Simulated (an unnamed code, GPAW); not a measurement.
## Optical response of a layer of BaPb2N2 (model structure)

Aim: how much light one layer of BaPb2N2 (model structure) absorbs, and at which energies. The cell was made here by substitution or stacking, whether or not such a phase is known. The cell is first relaxed with the unnamed code.

Calculated with GPAW 26.7.0; DFT, revPBE, plane-wave PAW (GPAW data sets), scalar-relativistic, RPA, optical limit.

## 1. Set-up

The cell holds 5 atoms: 2 Pb, 1 Ba and 2 N. Its edges and angles: a = 3.685 Å, b = 3.685 Å, c = 35.747 Å, α = 90.0°, β = 90.0°, γ = 120.0°. All Sr replaced by Ba in a single layer of SrPb2N2. Vacuum lies along c. The height across the vacuum is the one that the program set for its solve, not the one typed.

Structure file:

```
Pb Ba N
1.0
     3.68495    0.00000    0.00000
    -1.84247    3.19126    0.00000
     0.00000    0.00000   35.74710
Pb Ba N
2 1 2
Cartesian
  0.0000 0.0000 7.9169
  0.0000 2.1275 13.8905
  1.8425 1.0638 10.9037
  0.0000 0.0000 12.5850
  0.0000 2.1275 9.2224
```

## 2. Relaxation

Spectra hang on bond lengths, so the cell is first brought to its minimum.

This step: DFT, revPBE, plane-wave PAW, default files, scalar-relativistic, relaxation (unnamed code).

input.yaml reads:

```yaml
crystal:
  lattice:
    - [3.6849457602, 5.8e-09, 0.0]
    - [-1.8424728851, 3.191256637, 0.0]
    - [0.0, 0.0, 21.80736046]
  atoms:
    - { symbol: Pb, position: [0.0, 0.0, 0.36303825] }
    - { symbol: Pb, position: [0.3333333333, 0.6666666667, 0.63696175] }
    - { symbol: Ba, position: [0.6666666667, 0.3333333333, 0.5] }
    - { symbol: "N", position: [0.0, 0.0, 0.57709812] }
    - { symbol: "N", position: [0.3333333333, 0.6666666667, 0.42290188] }
  periodic: [true, true, false]
kpoints:
  mp_grid: { grid: [7, 7, 1] }
scf:
  occupations: { method: fermi_dirac, width: 0.05 }
hamiltonian:
  xc: revpbe
output:
  forces: true
  stress: true
relax:
  f_tol: 0.02
  max_steps: 50
  cell: {}
```

Started as:

```console
dft run input.yaml --threads 1 --pin off --max-ram 4096MiB --backend cpu --events-out ev --progress --plain --runs-dir out
```

Numbers of over 12 decimals in the logs are rounded to 6 here.

Output:

```text
Warning: crystal.periodic: the lattice vector that does not repeat stood 0.000° off the slab's normal, 21.807 Å along it as the deck builds it. The run solves the slab on a vector along the normal, 35.747 Å long, with every atom where it was (on the deck's vector they left 15.83 Å outside them, and the widest stretch free of ions among them is 1.68 Å). A fractional position that the run reports is one of the run's ce [...]
crystal.periodic: the lattice vector that does not repeat stood 0.000° off the slab's normal, 21.807 Å along it as the deck builds it. The run solves the slab on a vector along the normal, 35.747 Å long, with every atom where it was (on the deck's vector they left 15.83 Å outside them, and the widest stretch free of ions among them is 1.68 Å). A fractional position that the run reports is one of the run's cell, which [...]
Engine: dft, aarch64-unknown-linux-gnu
Pseudopotentials: kind: paw
Pseudopotential: Pb, paw, valence charge 14, recommended cutoff 420 eV (normal), Pb.paw
Pseudopotential: Ba, paw, valence charge 10, recommended cutoff 420 eV (normal), Ba.paw
Pseudopotential: N, paw, valence charge 5, recommended cutoff 420 eV (normal), N.paw
Functional definition: revPBE
  parameter kappa = 1.245
  parameter beta = 0.066725
  exchange = pbe_x(kappa = kappa, mu = beta*pi^2/3)
  correlation = pbe_c(beta = beta)
Crystal: 5 atoms, lattice volume = 420.372 Å³
Basis set: ecut = 420 eV, 8231 PW (Γ), exchange–correlation on 50×50×480 points (8 copies of the dense FFT grid, shifted against one another)
Bands: 29, of which v1, the nominal top of the filled ones, is band 24 counted from 1 (23 counted from 0)
Symmetry: 12 space group operations
Space group: P-3m1 (ITA 164), of the structure as read, at distance tolerance 7.5e-5 Å
k-points: 8 of 49
Non-local potential: Pb, projectors of the file, l = 0: 2, l = 1: 2, l = 2: 2, l = 3: 2
Non-local potential: Ba, projectors of the file, l = 0: 3, l = 1: 2, l = 2: 2, l = 3: 2
Non-local potential: N, projectors of the file, l = 0: 2, l = 1: 2, l = 2: 1
PAW form: soft (Blöchl's): semilocal exchange-correlation on the pseudo side does not see the compensation charge
PAW frozen core: Pb, regenerated for the run's functional, and the local potential with it (the file was generated under x = pbe(κ = 0.804, μ = 0.219515), c = pbe(β = 0.066725))
PAW frozen core: Ba, regenerated for the run's functional, and the local potential with it (the file was generated under x = pbe(κ = 0.804, μ = 0.219515), c = pbe(β = 0.066725))
PAW frozen core: N, regenerated for the run's functional, and the local potential with it (the file was generated under x = pbe(κ = 0.804, μ = 0.219515), c = pbe(β = 0.066725))
PAW one-centre angular grid: Pb, 590 points (default); XC on 64 Gauss nodes
PAW one-centre angular grid: Ba, 194 points (default); XC on 64 Gauss nodes
PAW one-centre angular grid: N, 110 points (default); XC on 64 Gauss nodes
Initial density: superposition of atomic densities (neutral atoms: chi_scale 0, normalization atom), corrected by the library's trained network
Initial wavefunctions: pseudopotential atomic-orbital guess
Functional: x = revpbe(κ = 1.245, μ = 0.219515), c = pbe(β = 0.066725)
SCF iter   1: F=—  HF=-30561.033583 eV  |F-HF|=—  |Δ(HF+E_count)|=         —  Δρ=2.37e-3  dr2=2.43e-2  ethr=1.77e-3  ⟨swp⟩=15.5  Hψ=1823  notcnv=0
preconditioner: auto → Resta (q_TF=auto, 1.900 Å⁻¹)  ε∞=1.8  [insulator: Δε(μ)=1.412 eV  Ē_g=13.815 eV  σ=0.050 eV  W_gap=1.00  n_scr=20 (ndim 8)  ℏωp=12.3 eV  f_vac=0.713  D(μ)=0.00/eV (n_scr^D=0)  ε∞_Penn≈1.8  vacuum switching on, ρ_ref=1.4e-2 e/Å³]
SCF iter   2: F=—  HF=-30561.038648 eV  |F-HF|=—  |Δ(HF+E_count)|=   5.06e-3  Δρ=2.06e-3  dr2=4.75e-2  ethr=5.05e-5  ⟨swp⟩=3.2  Hψ=640  notcnv=0  defer=5
SCF iter   3: F=—  HF=-30561.034061 eV  |F-HF|=—  |Δ(HF+E_count)|=   4.59e-3  Δρ=8.22e-4  dr2=5.11e-3  ethr=5.05e-5  ⟨swp⟩=3.4  Hψ=398  notcnv=0  defer=5
SCF iter   4: F=—  HF=-30561.034249 eV  |F-HF|=—  |Δ(HF+E_count)|=   1.89e-4  Δρ=2.71e-4  dr2=3.90e-4  ethr=1.07e-5  ⟨swp⟩=2.6  Hψ=342  notcnv=0  defer=5
SCF iter   5: F=—  HF=-30561.034489 eV  |F-HF|=—  |Δ(HF+E_count)|=   2.40e-4  Δρ=5.31e-5  dr2=1.16e-5  ethr=8.13e-7  ⟨swp⟩=3.2  Hψ=465  notcnv=0  defer=5
SCF iter   6: F=—  HF=-30561.034556 eV  |F-HF|=—  |Δ(HF+E_count)|=   6.67e-5  Δρ=1.63e-5  dr2=1.27e-6  ethr=2.43e-8  ⟨swp⟩=3.6  Hψ=576  notcnv=0  defer=5
SCF iter   7: F=—  HF=-30561.034557 eV  |F-HF|=—  |Δ(HF+E_count)|=   1.16e-6  Δρ=7.10e-6  dr2=3.61e-7  ethr=2.65e-9  ⟨swp⟩=3.0  Hψ=487  notcnv=0  defer=5
SCF iter   8: F=-30561.034557 eV  HF=-30561.034557 eV  |F-HF|=1.52e-9  |Δ(HF+E_count)|=   1.89e-8  Δρ=2.32e-6  dr2=2.74e-8  ethr=2.08e-10  ⟨swp⟩=4.9  Hψ=1409  notcnv=0
SCF 1 converged in 8 iterations: F = -30561.034557 eV  dr2 = 2.74e-8
  greatest PAW one-centre occupation: 0.979 electrons in one spin orbital (limit 2), on the Pb atom at site 1 (counted from 0), in its partial waves of l = 2
relax step   1: F+E_penalty+E_count = -30561.03455733 eV  Δ(F+E_penalty+E_count) = +0.000e0 eV  max|allowed force component| = 6.988e-1 eV/Å  Δτ_max = 0.0000 Å  P = +2.506 N/m  Ω = 420.372 Å³  fix = [c, alpha, beta]  reactions: c +0.000 N/m  (8 SCF iters, dr2 threshold 1.00e-7 eV, accepted)
Crystal: 5 atoms, lattice volume = 429.862 Å³
Basis set: ecut = 420 eV, 8459 PW (Γ), exchange–correlation on 50×50×480 points (8 copies of the dense FFT grid, shifted against one another)
Initial density: handed on by an earlier stage of this run
Initial wavefunctions: those handed on with the density
iter 1 solved again at ethr=2.05e-3 eV; its pass at ethr=3.10e-3 eV (dr2=9.82e-1 eV) is discarded
SCF iter   1: F=—  HF=-30561.306220 eV  |F-HF|=—  |Δ(HF+E_count)|=         —  Δρ=7.69e-3  dr2=9.63e-1  ethr=2.05e-3  ⟨swp⟩=2.0  Hψ=1730  notcnv=0
preconditioner: auto → Resta (q_TF=auto, 1.893 Å⁻¹)  ε∞=1.8  [insulator: Δε(μ)=0.975 eV  Ē_g=13.771 eV  σ=0.050 eV  W_gap=1.00  n_scr=20 (ndim 8)  ℏωp=12.1 eV  f_vac=0.706  D(μ)=0.00/eV (n_scr^D=0)  ε∞_Penn≈1.8  vacuum switching on, ρ_ref=1.4e-2 e/Å³]
SCF iter   2: F=—  HF=-30561.159592 eV  |F-HF|=—  |Δ(HF+E_count)|=   1.47e-1  Δρ=2.97e-3  dr2=3.86e-1  ethr=2.01e-3  ⟨swp⟩=5.2  Hψ=650  notcnv=0  defer=3
SCF iter   3: F=—  HF=-30561.105079 eV  |F-HF|=—  |Δ(HF+E_count)|=   5.45e-2  Δρ=3.19e-3  dr2=6.77e-2  ethr=8.04e-4  ⟨swp⟩=4.9  Hψ=573  notcnv=0  defer=3
SCF iter   4: F=—  HF=-30561.098453 eV  |F-HF|=—  |Δ(HF+E_count)|=   6.63e-3  Δρ=1.45e-3  dr2=7.51e-3  ethr=1.41e-4  ⟨swp⟩=3.1  Hψ=454  notcnv=0  defer=3
[...]
Crystal: 5 atoms, lattice volume = 426.425 Å³
Basis set: ecut = 420 eV, 8363 PW (Γ), exchange–correlation on 50×50×480 points (8 copies of the dense FFT grid, shifted against one another)
iter 1 solved again at ethr=2.20e-4 eV; its pass at ethr=3.10e-3 eV (dr2=1.06e-1 eV) is discarded
SCF iter   1: F=—  HF=-30561.145025 eV  |F-HF|=—  |Δ(HF+E_count)|=         —  Δρ=2.04e-3  dr2=1.14e-1  ethr=2.20e-4  ⟨swp⟩=2.2  Hψ=1557  notcnv=0
preconditioner: auto → Resta (q_TF=auto, 1.896 Å⁻¹)  ε∞=1.8  [insulator: Δε(μ)=1.288 eV  Ē_g=13.694 eV  σ=0.050 eV  W_gap=1.00  n_scr=20 (ndim 8)  ℏωp=12.2 eV  f_vac=0.705  D(μ)=0.00/eV (n_scr^D=0)  ε∞_Penn≈1.8  vacuum switching on, ρ_ref=1.4e-2 e/Å³]
SCF iter   2: F=—  HF=-30561.139259 eV  |F-HF|=—  |Δ(HF+E_count)|=   5.77e-3  Δρ=2.09e-3  dr2=1.21e-1  ethr=2.20e-4  ⟨swp⟩=5.4  Hψ=601  notcnv=0
SCF iter   3: F=—  HF=-30561.125796 eV  |F-HF|=—  |Δ(HF+E_count)|=   1.35e-2  Δρ=1.03e-3  dr2=8.87e-3  ethr=2.20e-4  ⟨swp⟩=3.8  Hψ=384  notcnv=0
SCF iter   4: F=—  HF=-30561.124673 eV  |F-HF|=—  |Δ(HF+E_count)|=   1.12e-3  Δρ=3.95e-4  dr2=5.02e-4  ethr=1.85e-5  ⟨swp⟩=2.6  Hψ=465  notcnv=0  defer=1
SCF iter   5: F=—  HF=-30561.124712 eV  |F-HF|=—  |Δ(HF+E_count)|=   3.83e-5  Δρ=1.60e-4  dr2=1.08e-4  ethr=1.05e-6  ⟨swp⟩=3.5  Hψ=470  notcnv=0  defer=1
SCF iter   6: F=—  HF=-30561.124768 eV  |F-HF|=—  |Δ(HF+E_count)|=   5.61e-5  Δρ=3.90e-5  dr2=5.25e-6  ethr=2.25e-7  ⟨swp⟩=2.4  Hψ=336  notcnv=0  defer=1
SCF iter   7: F=-30561.124771 eV  HF=-30561.124770 eV  |F-HF|=1.28e-7  |Δ(HF+E_count)|=   2.80e-6  Δρ=9.07e-6  dr2=3.53e-7  ethr=1.04e-9  ⟨swp⟩=6.2  Hψ=1529  notcnv=0
SCF 3 converged in 7 iterations: F = -30561.124771 eV  dr2 = 3.53e-7
relax step   3: F+E_penalty+E_count = -30561.12477054 eV  Δ(F+E_penalty+E_count) = -2.656e-2 eV  max|allowed force component| = 2.290e-1 eV/Å  Δτ_max = 0.0534 Å  P = +0.035 N/m  Ω = 426.425 Å³  energy of the carried Pulay correction = -1.511e-3 eV  fix = [c, alpha, beta]  reactions: c +0.000 N/m  (7 SCF iters, dr2 threshold 5.00e-7 eV, accepted)
[...]
relax step   4: F+E_penalty+E_count = -30561.12838680 eV  Δ(F+E_penalty+E_count) = -3.616e-3 eV  max|allowed force component| = 8.468e-2 eV/Å  Δτ_max = 0.0756 Å  P = -0.109 N/m  Ω = 432.071 Å³  energy of the carried Pulay correction = -2.901e-3 eV  fix = [c, alpha, beta]  reactions: c -0.000 N/m  (8 SCF iters, dr2 threshold 5.00e-7 eV, accepted)
[...]
relax step   5: F+E_penalty+E_count = -30561.13292467 eV  Δ(F+E_penalty+E_count) = -4.538e-3 eV  max|allowed force component| = 5.347e-3 eV/Å  Δτ_max = 0.0293 Å  P = +0.003 N/m  Ω = 429.551 Å³  energy of the carried Pulay correction = -2.283e-3 eV  fix = [c, alpha, beta]  reactions: c +0.000 N/m  (7 SCF iters, dr2 threshold 4.48e-7 eV, accepted)
Initial wavefunctions: pseudopotential atomic-orbital guess (no wavefunctions were taken with the density)
iter 1 solved again at ethr=1.56e-5 eV; its pass at ethr=3.10e-3 eV (dr2=7.50e-3 eV) is discarded
SCF iter   1: F=—  HF=-30561.135363 eV  |F-HF|=—  |Δ(HF+E_count)|=         —  Δρ=4.10e-5  dr2=1.38e-6  ethr=1.56e-5  ⟨swp⟩=3.6  Hψ=2489  notcnv=0
eigensolver tolerance schedule: the retry pair's looser diagonalisation over-reported the residual by 5443.94 of it (diagonalisation noise at an unbounded share of the residual, at the tolerance the schedule requests for it); recorded, not acted on — ethr = c·dr2/N_el stays at c = 1.0e-1
preconditioner: auto → Resta (q_TF=auto, 1.893 Å⁻¹)  ε∞=1.8  [insulator: Δε(μ)=1.176 eV  Ē_g=13.733 eV  σ=0.050 eV  W_gap=1.00  n_scr=20 (ndim 8)  ℏωp=12.2 eV  f_vac=0.708  D(μ)=0.00/eV (n_scr^D=0)  ε∞_Penn≈1.8  vacuum switching on, ρ_ref=1.4e-2 e/Å³]
SCF iter   2: F=—  HF=-30561.135489 eV  |F-HF|=—  |Δ(HF+E_count)|=   1.26e-4  Δρ=2.23e-5  dr2=1.63e-6  ethr=2.87e-9  ⟨swp⟩=5.4  Hψ=976  notcnv=0
SCF iter   3: F=—  HF=-30561.135508 eV  |F-HF|=—  |Δ(HF+E_count)|=   1.96e-5  Δρ=1.63e-5  dr2=1.18e-6  ethr=2.87e-9  ⟨swp⟩=2.2  Hψ=309  notcnv=0
SCF iter   4: F=—  HF=-30561.135526 eV  |F-HF|=—  |Δ(HF+E_count)|=   1.73e-5  Δρ=2.95e-6  dr2=6.40e-8  ethr=2.45e-9  ⟨swp⟩=2.4  Hψ=283  notcnv=0
SCF iter   5: F=—  HF=-30561.135527 eV  |F-HF|=—  |Δ(HF+E_count)|=   1.42e-6  Δρ=1.32e-6  dr2=5.62e-9  ethr=1.33e-10  ⟨swp⟩=3.8  Hψ=509  notcnv=0
SCF iter   6: F=—  HF=-30561.135527 eV  |F-HF|=—  |Δ(HF+E_count)|=   8.04e-8  Δρ=4.48e-7  dr2=3.85e-10  ethr=1.17e-11  ⟨swp⟩=3.6  Hψ=546  notcnv=0
SCF iter   7: F=—  HF=-30561.135527 eV  |F-HF|=—  |Δ(HF+E_count)|=   3.64e-8  Δρ=1.28e-7  dr2=4.94e-11  ethr=1.00e-12  ⟨swp⟩=3.4  Hψ=514  notcnv=0
SCF iter   8: F=-30561.135527 eV  HF=-30561.135527 eV  |F-HF|=5.17e-10  |Δ(HF+E_count)|=   6.77e-9  Δρ=4.28e-8  dr2=1.21e-11  ethr=1.00e-12  ⟨swp⟩=9.4  Hψ=1579  notcnv=0
SCF 6 converged in 8 iterations: F = -30561.135527 eV  dr2 = 1.21e-11
relax step   6: F+E_penalty+E_count = -30561.13552714 eV  Δ(F+E_penalty+E_count) = -2.602e-3 eV  max|allowed force component| = 5.654e-3 eV/Å  Δτ_max = 0.0000 Å  P = +0.044 N/m  Ω = 429.551 Å³  fix = [c, alpha, beta]  reactions: c +0.000 N/m  stress off target by 4.37e-2 N/m on what of the cell is left free  SCF on the basis re-selected at this cell (its energy is not comparable with the rows above)  (8 SCF iters)
basis re-selected at this cell: Δ(F+E_penalty+E_count) = -2.602e-3 eV, ΔP = +0.041 N/m vs the last step (what re-selecting the basis moved, of the pressure what is left beyond the Pulay correction that the steps carried, after the strain that the cell walked since its last selection, with what the two solves' SCF thresholds leave and, on support functions, any second-order correction that the steps lacked; it is no m [...]
SCF converged after 8 iterations
Free energy (F): -30561.135527 eV
Harris-Foulkes:  -30561.135527 eV  (|F-HF|=5.17e-10)
Internal energy: -30561.135527 eV  (E = F + TS)
E sigma→0 (E₀):  -30561.135527 eV
Entropy (-TS):   -0.000001 eV (-0.000 meV/atom)
Fermi energy:    -3.620945 eV
--- Per-component energies (eV) ---
  E_band       = -737.833927
  E_kinetic    = 999.933160
  E_local      = -107355.638714  (includes V_loc(G=0)·N_el)
  E_nonlocal   = 847.491816
  E_hartree    = 53031.736012
  E_xc         = -730.210363
  E_vxc        = -551.952323  (∫ρ·V_xc dr)
  E_paw        = -26320.614027  (= ΣΔE_a)
  E_vpaw       = -741.139838  (= ΣTr[D̂ρ^β])
  E_aug_tail   = 0.000266  (compensation charges beyond the density's cutoff)
  E_ewald      = 48966.118500
  E_core_change = 0.047825  (= ΣΔE_core)
  E_smearing   = -0.000001  (= −TS)
  E_closure    = 0.000000  (closes the sum)
  Σ components = -30561.135527   (vs F -30561.135527, Δ=0.00e0)
--- Forces (eV/Å), atoms counted from 1 ---
  atom   1  Pb     0.00000000    -0.00000000    -0.00001748
  atom   2  Pb    -0.00000000     0.00000000     0.00001748
  atom   3  Ba    -0.00000000     0.00000000     0.00000000
  atom   4  N      0.00000000    -0.00000000     0.00565444
  atom   5  N     -0.00000000     0.00000000    -0.00565444
  max |Σ_I F_I| component: 9.25e-18 eV/Å
--- 2D stress c σ (N/m, compression-positive) ---
        0.043656       0.000000      -0.000000
        0.000000       0.043656      -0.000000
       -0.000000      -0.000000       0.000000
  P = ½ c Tr σ = 0.0437 N/m
--- Relaxed structure (5 steps of the walk, 5 accepted, 1 SCFs on fresh bases) ---
  F+E_penalty+E_count = -30561.13552714 eV   max|allowed force component| = 5.654e-3 eV/Å   (the final SCF, on the basis selected at the relaxed cell)
  cell:  # Å, volume = 429.5507 Å³
    - [3.724959, 5.849587420304871e-9, 0]
    - [-1.862480, 3.225909, 0]
    - [0, 0, 35.747097]
  atoms:
    - { symbol: Pb, position: [-3.515706244635558e-17, -1.2582527614174047e-17, 0.219385] }
    - { symbol: Pb, position: [0.333333, 0.666667, 0.390660] }
    - { symbol: Ba, position: [0.666667, 0.333333, 0.305023] }
    - { symbol: N, position: [-3.515706244635558e-17, -1.2582527614174045e-17, 0.355365] }
    - { symbol: N, position: [0.333333, 0.666667, 0.254681] }
```

Elapsed: 50 s, on 1 thread of Arm Neoverse V1, shared host; peak memory 0.57 GiB.

With the open boundary the program solves in a cell lengthened to 35.7 Å along the normal; volumes below are of that cell.

Step by step:

| step | energy less that of the first step (eV) | largest force component (eV/Å) | volume (Å³) |
| --- | --- | --- | --- |
| 1 | 0.0000 | 0.6988 | 420.37 |
| 2 | -0.0637 | 0.5368 | 429.86 |
| 3 | -0.0902 | 0.2290 | 426.43 |
| 4 | -0.0938 | 0.0847 | 432.07 |
| 5 | -0.0984 | 0.0053 | 429.55 |
| 6* | -0.1010 | 0.0057 | 429.55 |

Relaxation steps marked * repeat the geometry before them on a plane-wave basis chosen anew for their cell, so energy and pressure can jump there.

The run keeps the 12 symmetry operations that it works with, so distortions that break them were not tested.

```
cell as run  before  after  change
      a (Å)   3.685  3.725  +1.1 %
      b (Å)   3.685  3.725  +1.1 %
```

The atoms that moved most (Å, along periodic axes as changes of fractional coordinates times the final cell, across vacuum about the mean position):

| atom | dx | dy | dz | length |
| --- | --- | --- | --- | --- |
| N5 | 0.000 | 0.000 | -0.118 | 0.118 |
| N4 | 0.000 | 0.000 | 0.118 | 0.118 |
| Pb2 | 0.000 | 0.000 | 0.075 | 0.075 |
| Pb1 | 0.000 | 0.000 | -0.075 | 0.075 |

The relaxed structure:

```cif
data_structure
_symmetry_space_group_name_H-M 'P 1'
_symmetry_Int_Tables_number 1
_cell_length_a 3.7250
_cell_length_b 3.7250
_cell_length_c 35.7471
_cell_angle_alpha 90.000
_cell_angle_beta 90.000
_cell_angle_gamma 120.000
_cell_volume 429.55
loop_
_atom_site_label
_atom_site_type_symbol
_atom_site_fract_x
_atom_site_fract_y
_atom_site_fract_z
_atom_site_occupancy
Pb1 Pb 0.00000 0.00000 0.21939 1
Pb2 Pb 0.33333 0.66667 0.39066 1
Ba3 Ba 0.66667 0.33333 0.30502 1
N4 N 0.00000 0.00000 0.35537 1
N5 N 0.33333 0.66667 0.25468 1
```

The relaxation ends with a largest force component of 0.0057 eV/Å.

[end of part 1 of 2]

[Machine, clock and banner lines and Python warnings are left out of the logs.]

[Logs are printed without paths, hosts, clocks, repeated set-up lines and the standing remarks that a program may print on its own settings, such as how far it seeks lower states.]

[Hosts, paths, dates, database ids (printed as entryN), source tags and the programs' standing remarks are cut or masked in the printed files.]
